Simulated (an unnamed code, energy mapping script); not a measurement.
# GdSe: J from the energies of magnetic orders

Wanted: the magnetic order of GdSe, its couplings and an estimate of its ordering temperature, by PBE+U (6 eV).

Method: PBE with U = 6 eV on Gd f, ortho-atomic projectors; plane waves, U on orthogonalised atomic orbitals unless named otherwise, collinear spin, no spin–orbit coupling, in the unnamed code.

Report form: the programs' logs are mostly left out.

## (1) The starting structure

Symmetry: Fm-3m, No. 225, cubic system. Conventional cell: a = 5.771 Å, b = 5.771 Å, c = 5.771 Å, α = 90.00°, β = 90.00°, γ = 90.00°. Nearest to Gd lie 6 Se at 2.89 Å. Nearest to Se lie 6 Gd at 2.89 Å. Farther neighbours and most contacts between anions are not listed.

The U corrects the self-interaction that lets semilocal functionals spread d and f electrons too far. Its value here is typed, not computed.

## (2) Which atoms carry moments

One run in the crystal's own cell, under PBE with U = 5.7 eV on Gd f, ortho-atomic projectors, shows which elements keep a moment. Transition or f elements with 0.3 μB or more enter the spin model; moments induced on other atoms do not.

The input, input.yaml:

```yaml
crystal:
  lattice:
    - [0.0, 2.8855, 2.8855]
    - [2.8855, 0.0, 2.8855]
    - [2.8855, 2.8855, 0.0]
  atoms:
    - { symbol: Gd, position: [0.0, 0.0, 0.0], spin: 7.0 }
    - { symbol: Se, position: [0.5, 0.5, 0.5] }
magnetization:
  spin_polarized: true
kpoints:
  mp_grid: { grid: [8, 8, 8] }
hamiltonian:
  xc: pbe
  hubbard:
    sites: [{ species: Gd, l: f, u_eff: 5.7 }]
    projectors: ortho-atomic
scf:
  occupations: { method: fermi_dirac, width: 0.05 }
output:
  eigenvalues: true
```

Command:

```console
$ dft run input.yaml --threads 4 --pin off --max-ram 8192MiB --backend cpu --events-out ev --progress --plain --runs-dir out
```

It took 1.9 s on 4 threads of Arm Neoverse V2, shared host; peak memory 0.42 GiB; 6.2 s of CPU time.

Spin moment in the sphere by atom:

```csv
atom,spin moment in the sphere (μB)
Gd1,7.09
Se2,-0.04
```

The run ends ferromagnetic; Gd carries the moments.

## (3) Seed run in the crystal's own cell

A corrected shell can settle in several orbital fillings. One parallel run, with an occupation width a fifth wider than the orders use, therefore is to supply the occupation matrices. All orders start from them.

input.yaml, the sections that differ from step 2:

```yaml
hamiltonian:
  xc: pbe
  hubbard:
    sites: [{ species: Gd, l: f, u_eff: 6.0 }]
    projectors: ortho-atomic
scf:
  occupations: { method: fermi_dirac, width: 0.06 }
# crystal, magnetization, kpoints, output: as in step 2
```

Elapsed: 2.2 s, on 4 threads; peak memory 0.41 GiB; 6.3 s of CPU time.

Numbers from this step:

```
final state                       : ferromagnetic
electrons in the corrected shells : 7.029 e
largest moment                    : 7.09 μB
```

## (4) Run 1 (parallel; cell A, 4 atoms)

Each cell gets its own parallel run on the same mesh, so that most of the mesh error cancels in the differences.

The input, input.yaml:

```yaml
crystal:
  lattice:
    - [0.0, -2.8855, -2.8855]
    - [-2.8855, 0.0, -2.8855]
    - [2.8855, 2.8855, -5.771]
  atoms:
    - { symbol: Gd, position: [0.5, 0.5, 0.5], spin: 7.0 }
    - { symbol: Gd, position: [0.0, 0.0, 0.0], spin: 7.0 }
    - { symbol: Se, position: [0.75, 0.75, 0.75] }
    - { symbol: Se, position: [0.25, 0.25, 0.25] }
magnetization:
  spin_polarized: true
kpoints:
  mp_grid: { grid: [8, 8, 8] }
hamiltonian:
  xc: pbe
  hubbard:
    sites:
      - { species: Gd, l: f, u_eff: 6.0 }
      - { site: 0, l: f, u_eff: 6.0, starting_ns: [{ spin: up, occupation_matrix: gd1_major }, { spin: down, occupation_matrix: gd1_minor }] }
      - { site: 1, l: f, u_eff: 6.0, starting_ns: [{ spin: up, occupation_matrix: gd1_major }, { spin: down, occupation_matrix: gd1_minor }] }
    projectors: ortho-atomic
    occupation_matrices:
      gd1_major:
        matrix:
          - [0.999, 0.0, 0.0, 0.0, 0.0, 0.0, 0.0]
          - [0.0, 0.999, 0.0, 0.0, 0.0, 0.0, 0.0]
          - [0.0, 0.0, 0.999, 0.0, 0.0, 0.0, 0.0]
          - [0.0, 0.0, 0.0, 0.999, 0.0, 0.0, 0.0]
          - [0.0, 0.0, 0.0, 0.0, 0.999, 0.0, 0.0]
          - [0.0, 0.0, 0.0, 0.0, 0.0, 0.999, 0.0]
          - [0.0, 0.0, 0.0, 0.0, 0.0, 0.0, 0.999]
      gd1_minor:
        matrix:
          - [0.008, 0.0, 0.0, 0.0, 0.0, 0.0, 0.0]
          - [0.0, 0.005, 0.0, 0.0, 0.0, -0.002, 0.0]
          - [0.0, 0.0, 0.005, 0.0, 0.0, 0.0, 0.002]
          - [0.0, 0.0, 0.0, 0.003, 0.0, 0.0, 0.0]
          - [0.0, 0.0, 0.0, 0.0, 0.002, 0.0, 0.0]
          - [0.0, -0.002, 0.0, 0.0, 0.0, 0.006, 0.0]
          - [0.0, 0.0, 0.002, 0.0, 0.0, 0.0, 0.006]
scf:
  occupations: { method: fermi_dirac, width: 0.05 }
output:
  eigenvalues: true
  write_density: true
  write_potential: true
  elf: true
  volumetric_format: npy
```

It took 28 s on 4 threads; peak memory 1.3 GiB; 1.7 min of CPU time.

Spin moment in the sphere by atom:

```csv
atom,spin moment in the sphere (μB)
Gd1,7.08
Gd2,7.08
Se3,-0.04
Se4,-0.04
```

The run ends ferromagnetic.

Spin density in the ac plane at fractional y = 0.000, with atoms of Gd within 0.2 Å of it.

Ten even steps from '_' (0 e/Å³) to '@' (14 e/Å³), each cell a mean:
```
##++..__________________..==
::::______________________..
____________________________
____________________________
____________________________
____________________________
____________________________
____________________________
____________________________
____________________________
____________________________
____________________________
____________________________
____________________________
____________________________
____________________________
____________________________
____________________________
____________________________
____________________________
____________________________
..________________________..
++::____________________::++
@@++..__________________--##
```
Columns run along a (4.1 Å), rows up along c (7.1 Å). Atoms in or near the plane, at fractional coordinates: Gd at (0.00, 0.00).

ELF in the ac plane at fractional y = 0.000, with atoms of Gd within 0.2 Å of it. It is the smooth field of the valence electrons, not physical close to the nuclei.

Values, 24 rows by 14 columns, each cell a mean:
```
0.49 0.68 0.83 0.69 0.25 0.10 0.15 0.20 0.16 0.10 0.23 0.58 0.82 0.73
0.81 0.82 0.80 0.63 0.21 0.11 0.24 0.35 0.33 0.20 0.13 0.32 0.71 0.81
0.73 0.75 0.64 0.40 0.14 0.18 0.45 0.60 0.62 0.52 0.26 0.14 0.31 0.56
0.37 0.43 0.34 0.19 0.14 0.30 0.61 0.71 0.73 0.71 0.55 0.31 0.14 0.21
0.10 0.10 0.10 0.10 0.23 0.49 0.71 0.76 0.77 0.77 0.74 0.64 0.34 0.15
0.14 0.09 0.09 0.13 0.32 0.57 0.74 0.77 0.79 0.79 0.77 0.74 0.57 0.33
0.26 0.15 0.12 0.17 0.35 0.57 0.73 0.77 0.79 0.79 0.78 0.76 0.68 0.52
0.32 0.19 0.14 0.16 0.30 0.49 0.68 0.74 0.77 0.78 0.78 0.76 0.69 0.55
0.30 0.18 0.13 0.13 0.20 0.32 0.52 0.64 0.71 0.73 0.73 0.70 0.63 0.50
0.24 0.16 0.12 0.12 0.14 0.20 0.34 0.46 0.57 0.61 0.61 0.59 0.51 0.39
0.17 0.14 0.12 0.12 0.12 0.14 0.18 0.24 0.31 0.35 0.37 0.36 0.30 0.24
0.15 0.15 0.16 0.16 0.16 0.16 0.15 0.16 0.18 0.20 0.21 0.21 0.19 0.17
0.18 0.23 0.29 0.32 0.32 0.30 0.25 0.19 0.15 0.13 0.13 0.13 0.13 0.14
0.25 0.36 0.46 0.51 0.52 0.50 0.43 0.34 0.21 0.15 0.12 0.11 0.12 0.16
0.36 0.51 0.65 0.69 0.71 0.70 0.66 0.58 0.40 0.26 0.15 0.13 0.14 0.20
0.40 0.58 0.71 0.75 0.77 0.77 0.75 0.70 0.56 0.38 0.20 0.14 0.15 0.22
0.38 0.58 0.73 0.77 0.79 0.79 0.78 0.76 0.67 0.50 0.26 0.15 0.13 0.18
0.26 0.49 0.70 0.76 0.79 0.79 0.78 0.77 0.70 0.53 0.25 0.13 0.10 0.12
0.11 0.23 0.53 0.70 0.77 0.78 0.78 0.76 0.67 0.45 0.16 0.09 0.09 0.09
0.17 0.12 0.26 0.51 0.71 0.75 0.76 0.73 0.58 0.31 0.12 0.14 0.24 0.26
0.60 0.40 0.16 0.18 0.45 0.61 0.67 0.62 0.38 0.16 0.18 0.41 0.65 0.69
0.81 0.73 0.42 0.17 0.19 0.35 0.47 0.43 0.22 0.12 0.31 0.63 0.81 0.83
0.65 0.80 0.74 0.43 0.11 0.13 0.22 0.22 0.12 0.11 0.42 0.74 0.82 0.68
0.24 0.65 0.82 0.62 0.18 0.09 0.13 0.15 0.10 0.09 0.39 0.73 0.80 0.48
```
Columns run along a (4.1 Å), rows up along c (7.1 Å). Atoms in or near the plane, at fractional coordinates: Gd at (0.00, 0.00).

## (5) Run 2 (compensated +−; cell A, 4 atoms)

This order reverses 6 of the 12 neighbours at 4.08 Å and 6 of the 6 neighbours at 5.77 Å, counted for an average magnetic atom.

input.yaml: that of step 4 with these lines changed.

```diff
@@ -7,3 +7,3 @@
     - { symbol: Gd, position: [0.5, 0.5, 0.5], spin: 7.0 }
-    - { symbol: Gd, position: [0.0, 0.0, 0.0], spin: 7.0 }
+    - { symbol: Gd, position: [0.0, 0.0, 0.0], spin: -7.0 }
     - { symbol: Se, position: [0.75, 0.75, 0.75] }
@@ -20,3 +20,3 @@
       - { site: 0, l: f, u_eff: 6.0, starting_ns: [{ spin: up, occupation_matrix: gd1_major }, { spin: down, occupation_matrix: gd1_minor }] }
-      - { site: 1, l: f, u_eff: 6.0, starting_ns: [{ spin: up, occupation_matrix: gd1_major }, { spin: down, occupation_matrix: gd1_minor }] }
+      - { site: 1, l: f, u_eff: 6.0, starting_ns: [{ spin: up, occupation_matrix: gd1_minor }, { spin: down, occupation_matrix: gd1_major }] }
     projectors: ortho-atomic
```

The job ended after 14 s (4 threads; peak memory 1.3 GiB).

Spin moment in the sphere by atom:

```
atom  spin moment in the sphere (μB)
 Gd1                            7.12
 Gd2                           -7.12
 Se3                            0.00
 Se4                            0.00
```

The run ends antiferromagnetic, 23.07 meV a magnetic atom below the parallel order of its cell (energies taken at zero occupation width, not the printed F).

Spin density in the ac plane at fractional y = 0.000, with atoms of Gd within 0.2 Å of it.

Ten even steps from '0' (-14 e/Å³) to '9' (0 e/Å³), each cell a mean:
```
24899999999985
77999999999998
99999999999999
99999999999999
99999999999999
99999999999999
99999999999999
99999999999999
99999999999999
99999999999999
99999999999999
99999999999999
99999999999999
99999999999999
99999999999999
99999999999999
99999999999999
99999999999999
99999999999999
99999999999999
99999999999999
89999999999998
47999999999974
04899999999962
```
Columns run along a (4.1 Å), rows up along c (7.1 Å). Atoms in or near the plane, at fractional coordinates: Gd at (0.00, 0.00).

ELF in the ac plane at fractional y = 0.000, with atoms of Gd within 0.2 Å of it. It is the smooth field of the valence electrons, not physical close to the nuclei.

Ten even steps from '0' (0.09) to '9' (0.83), each cell a mean:
```
57982001001698
99971023310389
88740146752026
34310278886201
00001589998730
00003689999863
20013689999985
31012578999986
21001357888875
20000135677654
10000011333322
00011000111111
11233221000000
23555543100000
35788876420001
46889988631001
36899999752001
25899999852000
01689999741000
10258898620022
64114777311478
98411354102799
79840011004897
27971000004895
```
Columns run along a (4.1 Å), rows up along c (7.1 Å). Atoms in or near the plane, at fractional coordinates: Gd at (0.00, 0.00).

## (6) Parallel start in cell B (4 atoms)

A new cell needs its own zero of energy.

This run holds the same structure in another cell (c 7.068 → 5.771 Å, α 73.2 → 90.0°, β 73.2 → 90.0°, γ 60.0 → 90.0°).

input.yaml: that of step 5 with these lines changed.

```diff
@@ -3,9 +3,9 @@
     - [0.0, -2.8855, -2.8855]
-    - [-2.8855, 0.0, -2.8855]
-    - [2.8855, 2.8855, -5.771]
+    - [0.0, 2.8855, -2.8855]
+    - [5.771, 0.0, 0.0]
   atoms:
     - { symbol: Gd, position: [0.5, 0.5, 0.5], spin: 7.0 }
-    - { symbol: Gd, position: [0.0, 0.0, 0.0], spin: -7.0 }
-    - { symbol: Se, position: [0.75, 0.75, 0.75] }
-    - { symbol: Se, position: [0.25, 0.25, 0.25] }
+    - { symbol: Gd, position: [0.0, 0.0, 0.0], spin: 7.0 }
+    - { symbol: Se, position: [0.5, 0.5, 0.0] }
+    - { symbol: Se, position: [0.0, 0.0, 0.5] }
 magnetization:
@@ -13,3 +13,3 @@
 kpoints:
-  mp_grid: { grid: [8, 8, 8] }
+  mp_grid: { grid: [7, 7, 5] }
 hamiltonian:
@@ -20,3 +20,3 @@
       - { site: 0, l: f, u_eff: 6.0, starting_ns: [{ spin: up, occupation_matrix: gd1_major }, { spin: down, occupation_matrix: gd1_minor }] }
-      - { site: 1, l: f, u_eff: 6.0, starting_ns: [{ spin: up, occupation_matrix: gd1_minor }, { spin: down, occupation_matrix: gd1_major }] }
+      - { site: 1, l: f, u_eff: 6.0, starting_ns: [{ spin: up, occupation_matrix: gd1_major }, { spin: down, occupation_matrix: gd1_minor }] }
     projectors: ortho-atomic
@@ -45,5 +45 @@
   eigenvalues: true
-  write_density: true
-  write_potential: true
-  elf: true
-  volumetric_format: npy
```

Run time: 8.9 s. Hardware: 4 threads; peak memory 0.69 GiB; 32 s of CPU time.

The run ends ferromagnetic. For each magnetic atom its energy differs from the parallel run of the first cell by 5.73 meV, an error that one common reference would have brought in.

## (7) Order 4: compensated +−, cell B of 4 atoms

This order reverses 8 of the 12 neighbours at 4.08 Å and 0 of the 6 neighbours at 5.77 Å, counted for an average magnetic atom.

input.yaml: that of step 6 with these lines changed.

```diff
@@ -7,3 +7,3 @@
     - { symbol: Gd, position: [0.5, 0.5, 0.5], spin: 7.0 }
-    - { symbol: Gd, position: [0.0, 0.0, 0.0], spin: 7.0 }
+    - { symbol: Gd, position: [0.0, 0.0, 0.0], spin: -7.0 }
     - { symbol: Se, position: [0.5, 0.5, 0.0] }
@@ -20,3 +20,3 @@
       - { site: 0, l: f, u_eff: 6.0, starting_ns: [{ spin: up, occupation_matrix: gd1_major }, { spin: down, occupation_matrix: gd1_minor }] }
-      - { site: 1, l: f, u_eff: 6.0, starting_ns: [{ spin: up, occupation_matrix: gd1_major }, { spin: down, occupation_matrix: gd1_minor }] }
+      - { site: 1, l: f, u_eff: 6.0, starting_ns: [{ spin: up, occupation_matrix: gd1_minor }, { spin: down, occupation_matrix: gd1_major }] }
     projectors: ortho-atomic
```

The job ended after 5.2 s (4 threads; peak memory 0.68 GiB).

The run ends antiferromagnetic, 5.28 meV a magnetic atom below the parallel order of its cell (energies taken at zero occupation width, not the printed F).

## (8) Mapping onto a Heisenberg model

Each energy difference is a sum of couplings weighted by the pairs that the order reverses. A few near shells are fitted to the differences by least squares. Energies are those extrapolated to zero occupation width, not the free energies F.

Energies from the parallel order of the same cell:

```
                   order  atoms  energy (meV a magnetic atom)  moments (μB)  moments kept as typed  opposed neighbours at 4.08, 5.77 Å
      parallel in cell A      4                          0.00          7.08                    yes                                0, 0
compensated +− in cell A      4                        -23.07          7.12                    yes                                6, 6
      parallel in cell B      4                          0.00          7.08                    yes                                0, 0
compensated +− in cell B      4                         -5.28          7.07                    yes                                8, 0
```

The Heisenberg fit (each pair counts twice, positive J is ferromagnetic):

```csv
pair,distance (Å),neighbours,J (meV)
Gd–Gd,4.08,12,-0.330
Gd–Gd,5.77,6,-1.59
```

These orders cannot tell some unfitted shells from fitted ones: the value at 4.08 Å holds J(4.08) + 2 J(7.07); other unfitted shells add to the values wholly or in part. No temperature is drawn.

Limits of this fit: the parallel runs differ by 5.7 meV between cells, so mesh or basis is not converged.

## (9) Outcome

| Item | Value |
| --- | --- |
| lowest order tried | compensated +− in cell A |
| largest fitted value (a combination of shells), Gd–Gd at 5.77 Å | -1.59 meV |

Of the orders tried, GdSe prefers the order “compensated +− in cell A” under PBE+U (6 eV), with 6 of 12 neighbours at 4.08 Å and 6 of 6 neighbours at 5.77 Å opposed. Orders that were not tried, spirals among them, may lie lower. The largest fitted coupling is the Gd–Gd pair at 5.77 Å, antiferromagnetic at -1.6 meV, across a ligand at about 180°. The orders also reverse pairs at 7.07 Å, which are not fitted, so the fitted values hold their part too. No fitted order reverses the pairs at 8.16 Å, so their coupling is unknown and is set to zero in the model. 2 energy differences fix 2 couplings with none to spare, so the fit tests nothing. In the fitted orders moments change by up to 0.52 % against the parallel run of the same cell, so their size stays put. Every order is gapless on its mesh at this level. In a metal exchange reaches farther, and a short model of fixed moments is less apt; where the compound is in fact an insulator, these couplings come from a wrongly metallic state. With a near shell that the orders cannot separate, no temperature is given. The fit is in doubt: the parallel runs differ by 5.7 meV between cells, so mesh or basis is not converged. The couplings are then rough, the small ones most of all.

[Logs and program files are shortened in this print: banners, set-up blocks, solver, clock and traceback lines can be left out without a mark of their own.]

[Logs are printed without paths, hosts, clocks, repeated set-up lines and the standing remarks that a program may print on its own settings, such as how far it seeks lower states.]

[Hosts, paths, dates, database ids (printed as entryN), source tags and the programs' standing remarks are cut or masked in the printed files.]

[Where a cell is said to come from a database of computed structures, the database is the Materials Project.]
